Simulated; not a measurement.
# Direct or indirect: PbI2 (P-3m1)

```cif
data_structure
_symmetry_space_group_name_H-M 'P-3m1'
_symmetry_Int_Tables_number 164
_cell_length_a 4.5550
_cell_length_b 4.5550
_cell_length_c 6.9770
_cell_angle_alpha 90.000
_cell_angle_beta 90.000
_cell_angle_gamma 120.000
_cell_volume 125.36
loop_
_atom_site_label
_atom_site_type_symbol
_atom_site_symmetry_multiplicity
_atom_site_Wyckoff_symbol
_atom_site_fract_x
_atom_site_fract_y
_atom_site_fract_z
_atom_site_occupancy
Pb1 Pb 1 a 0.00000 0.00000 0.00000 1
I1 I 2 d 0.66667 0.33333 0.73500 1
```

Method: PBE, independent particles, without spin-orbit coupling, line width 0.1 eV (Gaussian). The band structure gives a fundamental gap of 2.22 eV. The spectrum of vertical transitions near the edge:

```tsv
E (eV)	Im ε, E ∥ xy	Im ε, E ∥ z
1.74	0.00	0.00
1.86	0.00	0.00
1.98	0.00	0.00
2.10	0.00	0.01
2.22	0.00	0.09
2.34	0.02	0.26
2.46	0.07	0.41
2.58	0.18	0.59
2.70	0.49	0.97
2.82	1.19	1.56
2.94	1.99	1.82
3.06	3.35	2.12
3.18	5.54	3.09
3.30	9.41	5.14
3.42	15.69	7.17
3.54	18.30	8.18
3.66	18.42	9.56
3.78	18.72	12.52
3.90	17.64	14.98
```

Is the gap direct or indirect, and about where do vertical transitions set in?

Direct: the band path has its least direct gap at the fundamental one, 2.22 eV, and the curves rise from there. Lines are broadened by 0.1 eV, which spreads the edge. Along the first axis the transitions at the gap are weak, so the curve there climbs slowly.

Run times and hardware (PBE, PbI2, 3 atoms, k-mesh 6×6×4, cutoff 420 eV), all on 4 threads of Intel Xeon Platinum 8488C (Sapphire Rapids), shared host:

| run | dense mesh | wall time |
| --- | --- | --- |
| SCF and bands | – | 2 s |
| SCF and optical response | 9×9×4 | 54 s |

[Logs are printed without paths, hosts, clocks, repeated set-up lines and the standing remarks that a program may print on its own settings, such as how far it seeks lower states.]
